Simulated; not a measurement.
# TiO2 (Anatase): a band-gap study from PBE to G0W0 at the band limit, part 2 of 2

Wanted: the gap of TiO2 (Anatase) by functionals, hybrids and G0W0, carried to the basis limit, with what remains uncertain.

Density functionals, hybrids, G0W0, plane waves, PAW. Known limits of the many-body steps: not at the basis limit.

So far. Step 10 (G0W0, 6×6×6 mesh, 437 empty bands, screening to 200 eV): Against the run with 6×6×6 mesh, 154 empty bands, screening to 100 eV, the gap moves by +0.04 eV.

In doubt: masses and optical values from hybrid runs of this build are listed as unsure (steps 11, 13), which bears on the screening that GW takes from such a start.

### Step 11. G0W0@HSE06, 6×6×6 mesh, 437 empty bands, screening to 200 eV

One-shot GW remembers its start. Another functional's orbitals and levels show by how much.

This step: G0W0 on HSE06, plane waves, PAW.

File input.yaml:

```yaml
crystal:
  lattice:
    - [-1.8921, 1.8921, 4.7573]
    - [1.8921, -1.8921, 4.7573]
    - [1.8921, 1.8921, -4.7573]
  atoms:
    - { symbol: Ti, position: [0.0, 0.0, 0.0] }
    - { symbol: Ti, position: [0.75, 0.25, 0.5] }
    - { symbol: O, position: [0.2081, 0.2081, 0.0] }
    - { symbol: O, position: [0.9581, 0.4581, 0.5] }
    - { symbol: O, position: [0.5419, 0.0419, 0.5] }
    - { symbol: O, position: [0.7919, 0.7919, 0.0] }
kpoints:
  mp_grid: { grid: [6, 6, 6] }
hamiltonian:
  xc: hse06
scf:
  occupations: { method: fixed }
gw:
  n_empty_bands: 437
  ecut_chi: 200.0
  qp_bands: [v2, c2]
  qp_kpoints: band_edges
  screening: { model: contour_deformation }
```

Run with:

```
> dft run input.yaml --threads 3 --pin off --max-ram 64512MiB --backend cuda --events-out ev --progress --plain --runs-dir out --devices 1 --max-vram 24GiB  # rebuilt from the run's record
```

Run time: 2.6 min. Hardware: 1 × NVIDIA H100 80GB HBM3 (shared by 3 runs) with 3 threads of AMD EPYC 7R13 (Zen 3), shared host; peak memory 3.2 GiB.

Numbers from this step:

| Property | Result |
| --- | --- |
| bands summed | 461 |
| RPA ε∞ on this mesh (eigenvalues) | 4.409, 4.640, 4.640 |
| plane waves in the screening matrix | 447 |
| G0W0 gap on the mesh | 4.048 eV |
| k of the valence top | 0, 0, -0.5 |
| k of the conduction bottom | 0, 0, 0 |
| starting gap on the mesh | 3.665 eV |
| least direct G0W0 gap on the computed points | 4.403 eV |

Against the run with 6×6×6 mesh, 437 empty bands, screening to 200 eV on PBE, the gap moves by +0.39 eV, while the start moved by +1.50 eV.

### Step 12. G0W0@PBE, 6×6×6 mesh, 437 empty bands, screening to 200 eV, plasmon pole

A plasmon pole stands in for the full frequency dependence of the screening; this run shows what that costs in accuracy.

This step: G0W0 on PBE, plane waves, PAW.

input.yaml, as its differences from that of step 11:

```diff
@@ -15,3 +15,3 @@
 hamiltonian:
-  xc: hse06
+  xc: pbe
 scf:
@@ -23,2 +23,2 @@
   qp_kpoints: band_edges
-  screening: { model: contour_deformation }
+  screening: { model: godby_needs }
```

The job ended after 2.2 min (1 × NVIDIA H100 80GB HBM3 (shared by 3 runs) with 3 threads; peak memory 5.5 GiB).

Numbers from this step:

| Property | Result |
| --- | --- |
| bands summed | 461 |
| plasmon-pole fit frequency | 31.17 eV |
| RPA ε∞ on this mesh (eigenvalues) | 5.996, 6.550, 6.550 |
| plane waves in the screening matrix | 447 |
| G0W0 gap on the mesh | 3.626 eV |
| k of the valence top | 0, 0, -0.5 |
| k of the conduction bottom | 0, 0, 0 |
| starting gap on the mesh | 2.167 eV |
| least direct G0W0 gap on the computed points | 3.969 eV |

Against the run with 6×6×6 mesh, 437 empty bands, screening to 200 eV, the gap moves by −0.03 eV.

### Step 13. G0W0@PBE0, 6×6×6 mesh, 437 empty bands, screening to 200 eV

This step: G0W0 on PBE0, plane waves, PAW.

input.yaml, as its differences from that of step 12:

```diff
@@ -15,3 +15,3 @@
 hamiltonian:
-  xc: pbe
+  xc: pbe0
 scf:
@@ -23,2 +23,2 @@
   qp_kpoints: band_edges
-  screening: { model: godby_needs }
+  screening: { model: contour_deformation }
```

Run time: 2.4 min. Hardware: 1 × NVIDIA H100 80GB HBM3 (shared by 3 runs) with 3 threads; peak memory 3.1 GiB; 3.5 min of CPU time.

Numbers from this step:

| Item | Value |
| --- | --- |
| bands summed | 461 |
| RPA ε∞ on this mesh (eigenvalues) | 4.120, 4.302, 4.302 |
| plane waves in the screening matrix | 447 |
| G0W0 gap on the mesh | 4.322 eV |
| k of the valence top | 0, 0, -0.5 |
| k of the conduction bottom | 0, 0, 0 |
| starting gap on the mesh | 4.408 eV |
| least direct G0W0 gap on the computed points | 4.679 eV |

Against the run with 6×6×6 mesh, 437 empty bands, screening to 200 eV on HSE06, the gap moves by +0.27 eV, while the start moved by +0.74 eV.

### Step 14. The ladder

Times are wall times on 1 × NVIDIA H100 80GB HBM3 (shared by 3 runs) with 3 threads of AMD EPYC 7R13 (Zen 3), shared host, good to a factor of about two. G0W0 rows are gaps on the mesh, lowered by the amount that the mesh misses the start's edges, a rough step that assumes the same correction there.

```csv
level,gap (eV),least direct gap (eV),time
PBE,2.12,2.46,6.9 s
LDA,2.01,2.36,9.9 s
r2SCAN,2.50,2.86,3.3 s
HSE06,3.61,3.98,47 s
PBE0,4.36,4.72,71 s
DDH-PBE0,3.43,3.79,59 s
G0W0@PBE (154 empty bands),3.57,-,23 s
G0W0@PBE (437 empty bands),3.61,-,66 s
G0W0@HSE06 (437 empty bands),4.00,-,2.6 min
"G0W0@PBE (437 empty bands, plasmon pole)",3.58,-,2.2 min
G0W0@PBE0 (437 empty bands),4.27,-,2.4 min
```

### Step 15. Adding up the best estimate

```csv
term,eV,running total (eV)
"G0W0 on the mesh, top rung",3.654,3.654
"to the limit, by a line in one over the bands through the two top rungs",+0.023,3.676
band edges off the mesh,−0.046,3.630
```

Changes that are not added in, each against a run with equal bands and cutoff:

```csv
change,eV
start HSE06,+0.39
plasmon pole in place of full frequency,−0.03
start PBE0,+0.67
```

### Step 16. What came out

* PBE gap: 2.12 eV, indirect
* HSE06: 3.61 eV
* PBE0: 4.36 eV
* DDH-PBE0: 3.43 eV
* G0W0, top rung on the mesh: 3.65 eV
* best estimate, G0W0@PBE: 3.63 eV
* GW settings of the top rung: 6×6×6 mesh, 437 empty bands, screening to 200 eV
* known limits: one-shot GW, static lattice; one k mesh, untested

The best estimate for G0W0@PBE is 3.63 eV, indirect by PBE, against 2.12 eV at the start. The limit rests on the two highest rungs, unchecked by another pair. The term for edges off the mesh assumes that the correction there equals that on the mesh, which is rough. Of the changes left open the largest, +0.67 eV, comes from starting at PBE0. Among the functionals HSE06 comes nearest: −0.02 eV from the estimate. That ranking leans on the start chosen for G0W0. The RPA ε∞ on the GW mesh averages 6.4 against 6.6 from perturbation theory, which takes a denser mesh of its own and holds the xc response as well. All runs took 13 min, 69 % of it in G0W0. Against experiment, by the best estimate: the gap of 3.63 eV lies +0.49 eV from the measured 3.14 eV (optical, 2021); the gap of 3.63 eV lies +0.44 eV from the measured 3.19 eV (optical, 2021); the direct gap of 4.02 eV lies +0.84 eV from the measured 3.18 ± 0.03 eV (direct, 300 K, 2022); the direct gap of 4.02 eV lies +0.04 eV from the measured 3.98 eV (electronic, quoted 2020); the gap of 3.63 eV lies +0.46 eV from the measured 3.17 eV (kind not stated, 2020). An exciton line or allowed optical edge lies below the quasiparticle gap by the binding energy; a forbidden edge can push the onset above it. The calculation has static nuclei and no excitons; a measured gap holds zero-point and thermal motion, which mostly lowers it. Since the estimate itself misses experiment by 0.46 eV, nearness to it is no verdict on a functional.

[Paths, hosts, dates, memory and timing lines, banners, echoed tables and standing remarks are left out of the program output.]

[Logs are printed without paths, hosts, clocks, repeated set-up lines and the standing remarks that a program may print on its own settings, such as how far it seeks lower states.]

[Runs of the session that timed out or met a known fault of the program may be left out.]

[Cells called generated may have been cut or substituted from an entry of the Crystallography Open Database or the Materials Project.]

[Hosts, paths, dates, database ids (printed as entryN), source tags and the programs' standing remarks are cut or masked in the printed files.]
